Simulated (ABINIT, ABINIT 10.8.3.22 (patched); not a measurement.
## A GW run on BN (R3m) in ABINIT, with inputs changed

What do changed inputs do to GW on BN (R3m)?

Program: ABINIT 10.8.3.22 (patched build). Level of theory: LDA and many-body steps on it, plane waves. Results are calculated unless marked as measured.

Most raw output is cut from this account.

### Step 1. The structure

It takes space group R3m (No. 160, trigonal). Conventional cell: a = 2.502 Å, b = 2.502 Å, c = 10.119 Å, α = 90.00°, β = 90.00°, γ = 120.00°. Nearest to B lie 3 N at 1.44 Å. N has 3 B at 1.44 Å nearest. Farther neighbours and most contacts between anions are not listed.

The cell and positions are those that the Materials Project relaxed with its own functionals (PBE, PBE+U or r2SCAN), kept fixed. This is not the form that BN usually takes at ambient conditions.

### Step 2. Screening, 4×4×4 mesh, 12 bands, screening to 87.1 eV

This step: ABINIT 10.8.3.22 (patched build); RPA screening on LDA, plane waves, norm-conserving pseudopotentials.

The RPA dielectric matrix is built and inverted for each q.

File run.abi:

```
acell 3*1.0 Angstrom
rprim 
  1.251121783212 0.722335498301 3.372934403305
  -1.251121783212 0.722335498301 3.372934403305
  -0.000000000000 -1.444670996678 3.372934403289
ntypat 2
znucl 5 7
natom 2
typat 1 2
xred 
  0.999671200000 0.999671200000 0.999671200000
  0.332761800000 0.332761800000 0.332761800000
pp_dirpath "pseudos"
pseudos "B.upf, N.upf"
ecut 36
ngkpt 4 4 4
nshiftk 1
shiftk 0 0 0
kptopt 1
chksymbreak 0
istwfk *1
occopt 1
irdwfk 1
optdriver 3
nband 12
ecuteps 3.2
inclvkb 2
awtr 1
symchi 1
indata_prefix "in"
outdata_prefix "out"
tmpdata_prefix "tmp"
```

Started as:

```sh
abinit run.abi > log
```

It took 4 s on 1 MPI rank of Arm Neoverse V1, shared host; peak memory 0.11 GiB.

This step gave:

```
ε∞ with local fields, on this mesh, along the program's q direction : 3.873
the same without local fields                                       : 4.140
plasma frequency                                                    : 24.56 eV
plane waves in the screening matrix                                 : 29
```

Local fields lower ε∞ by 6 %. On a Γ-centred mesh this coarse the value itself is usually too large, while a short band sum pulls it down.

### Step 3. Base

The self-energy is evaluated for the states that the input lists, and the levels follow from it, in one-shot runs by the linearised quasiparticle equation.

This step: G0W0 on LDA, plane waves, norm-conserving pseudopotentials.

run.abi: that of step 2 with these lines changed.

```diff
@@ -23,8 +23,19 @@
 irdwfk 1
-optdriver 3
+optdriver 4
 nband 12
+gwcalctyp 0
+ecutsigx 36
+symsigma 1
+nkptgw 3
+kptgw 
+  -0.2500000000 0.2500000000 0.0000000000
+  0.5000000000 0.5000000000 0.0000000000
+  0.0000000000 0.0000000000 0.0000000000
+bdgw 
+  3 6
+  3 6
+  3 7
 ecuteps 3.2
-inclvkb 2
-awtr 1
-symchi 1
+irdscr 1
+ppmodel 1
 indata_prefix "in"
```

Started as:

```sh
abinit run.abi > log
```

Elapsed: 3.2 s, on 1 MPI rank; peak memory 0.13 GiB.

Numbers from this step:

- G0W0 gap on the points computed: 6.540 eV
- starting gap on the mesh: 4.679 eV
- k of the valence top: -0.25, 0.25, 0
- k of the conduction bottom: 0.5, 0.5, 0
- Z at the valence top: 0.809
- Z at the conduction bottom: 0.842
- least direct G0W0 gap on the computed points: 7.363 eV

The gap on the mesh goes from 4.68 eV to 6.54 eV, a correction of +1.86 eV.

### Step 4. Broadening of the poles

run.abi: that of step 3 with these lines changed.

```diff
@@ -40,2 +40,3 @@
 ppmodel 1
+zcut 0.01 eV
 indata_prefix "in"
```

Started as:

```sh
abinit run.abi > log
```

Elapsed: 3.2 s, on 1 MPI rank; peak memory 0.13 GiB.

Numbers from this step:

- G0W0 gap on the points computed: 6.540 eV
- starting gap on the mesh: 4.679 eV
- k of the valence top: -0.25, 0.25, 0
- k of the conduction bottom: 0.5, 0.5, 0
- Z at the valence top: 0.809
- Z at the conduction bottom: 0.842
- least direct G0W0 gap on the computed points: 7.363 eV

Against G0W0 in ABINIT (4×4×4 mesh, 12 bands, screening to 87.1 eV, Godby-Needs plasmon pole), the gap moves by +0.000 eV.

### Step 5. Smaller part of the screening matrix

run.abi: that of step 4 with these lines changed.

```diff
@@ -37,6 +37,5 @@
   3 7
-ecuteps 3.2
+ecuteps 0.8
 irdscr 1
 ppmodel 1
-zcut 0.01 eV
 indata_prefix "in"
```

Started as:

```sh
abinit run.abi > log
```

Run time: 3.1 s. Hardware: 1 MPI rank; peak memory 0.13 GiB.

This step gave:

- G0W0 gap on the points computed: 7.231 eV
- starting gap on the mesh: 4.679 eV
- k of the valence top: -0.25, 0.25, 0
- k of the conduction bottom: 0.5, 0.5, 0
- Z at the valence top: 0.855
- Z at the conduction bottom: 0.866
- least direct G0W0 gap on the computed points: 8.041 eV

### Step 6. Fewer bands in the self-energy

run.abi: that of step 5 with these lines changed.

```diff
@@ -24,3 +24,3 @@
 optdriver 4
-nband 12
+nband 10
 gwcalctyp 0
@@ -37,3 +37,3 @@
   3 7
-ecuteps 0.8
+ecuteps 3.2
 irdscr 1
```

Started as:

```sh
abinit run.abi > log
```

Run time: 3.1 s. Hardware: 1 MPI rank; peak memory 0.13 GiB.

This step gave:

```
G0W0 gap on the points computed              : 6.551 eV
starting gap on the mesh                     : 4.679 eV
k of the valence top                         : -0.25, 0.25, 0
k of the conduction bottom                   : 0.5, 0.5, 0
Z at the valence top                         : 0.811
Z at the conduction bottom                   : 0.844
least direct G0W0 gap on the computed points : 7.388 eV
```

### Step 7. Exchange cutoff

run.abi: that of step 6 with these lines changed.

```diff
@@ -24,5 +24,5 @@
 optdriver 4
-nband 10
+nband 12
 gwcalctyp 0
-ecutsigx 36
+ecutsigx 5.4
 symsigma 1
```

Started as:

```sh
abinit run.abi > log
```

Elapsed: 2.4 s, on 1 MPI rank; peak memory 0.11 GiB.

Numbers from this step:

```yaml
g0w0_gap_on_the_points_computed: 6.143 eV
starting_gap_on_the_mesh: 4.679 eV
k_of_the_valence_top: -0.25, 0.25, 0
k_of_the_conduction_bottom: 0.5, 0.5, 0
z_at_the_valence_top: 0.809
z_at_the_conduction_bottom: 0.842
least_direct_g0w0_gap_on_the_computed_points: 7.036 eV
```

### Step 8. A keyword of another program

run.abi: that of step 7 with these lines changed.

```diff
@@ -26,3 +26,3 @@
 gwcalctyp 0
-ecutsigx 5.4
+ecutsigx 36
 symsigma 1
@@ -40,2 +40,3 @@
 ppmodel 1
+ecut_chi 100
 indata_prefix "in"
```

Started as:

```sh
abinit run.abi > log
```

It took 0.19 s on 1 MPI rank; peak memory 0.05 GiB.

The run stopped with an error after 0.19 s.

The program's words: Found token: `ECUT_CHI` in the input file. This name is not one of the registered input variable names (see Action: check your input file. Perhaps you mistyped the input variable, or specified "img", although this was not permitted for this input variable.

The fault put into this input: a keyword of another program.

### Step 9. More bands than the file holds

run.abi: that of step 8 with these lines changed.

```diff
@@ -24,3 +24,3 @@
 optdriver 4
-nband 12
+nband 36
 gwcalctyp 0
@@ -40,3 +40,2 @@
 ppmodel 1
-ecut_chi 100
 indata_prefix "in"
```

Started as:

```sh
abinit run.abi > log
```

It took 1.2 s on 1 MPI rank; peak memory 0.05 GiB.

The run stopped with an error after 1.2 s.

The program's words: Number of bands stored WFK file is less than required. WFK mband: 16, self-energy nband: 36

The fault put into this input: more bands than the file holds.

### Step 10. The runs together

Times are wall times on 1 MPI rank of Arm Neoverse V1, shared host, good to a factor of about two. A run's time includes the screening step that it read.

```
                                 run   mesh  bands  screening cutoff (eV)  DFT gap (eV)  gap on the mesh (eV)  direct (eV)  ε∞ used   time
                                base  4×4×4     12                   87.1         4.679                 6.540        7.363     3.87  7.2 s
             broadening of the poles  4×4×4     12                   87.1         4.679                 6.540        7.363     3.87  7.2 s
smaller part of the screening matrix  4×4×4     12                   21.8         4.679                 7.231        8.041     3.87  7.1 s
      fewer bands in the self-energy  4×4×4     10                   87.1         4.679                 6.551        7.388     3.87    7 s
                     exchange cutoff  4×4×4     12                   87.1         4.679                 6.143        7.036     3.87  6.4 s
```

### Step 11. Summary of results

```json
{
  "base": "6.540 eV",
  "broadening of the poles": "6.540 eV",
  "smaller part of the screening matrix": "7.231 eV",
  "fewer bands in the self-energy": "6.551 eV",
  "exchange cutoff": "6.143 eV",
  "known limits": "not at the basis limit; coarse k mesh"
}
```

**Reading.** Broadening of the poles: no change against base (keys changed: zcut). Smaller part of the screening matrix: +0.691 eV against base (keys changed: ecuteps). Fewer bands in the self-energy: +0.011 eV against base (keys changed: nband). Exchange cutoff: −0.397 eV against base (keys changed: ecutsigx). Bands and cutoff are finite, so the gap is not at the basis limit. The miss can reach some tenths of an eV and take either sign; the mesh is an error of its own. In the G0W0 runs levels were corrected at 3 k points alone, so a gap called «on the mesh» is the least over those, and an edge elsewhere would be missed. The 4×4×4 mesh is coarse for this cell, which bears on the long-range parts of exchange and screening.

[Paths, hosts, dates, memory and timing lines, banners, echoed tables and standing remarks are left out of the program output.]

[Logs are printed without paths, hosts, clocks, repeated set-up lines and the standing remarks that a program may print on its own settings, such as how far it seeks lower states.]

[Runs of the session that timed out or met a known fault of the program may be left out.]

[Hosts, paths, dates, database ids (printed as entryN), source tags and the programs' standing remarks are cut or masked in the printed files.]

[G0W0 gaps are taken among the corrected bands and points alone; a level outside them can change the order at an edge.]

[Where the unnamed code stands beside ABINIT at settings called matched, ABINIT's density can come from a denser mesh and the files from another edition; pairs whose starting gaps differed by over 0.03 eV were left out, so agreement reads better than it is.]
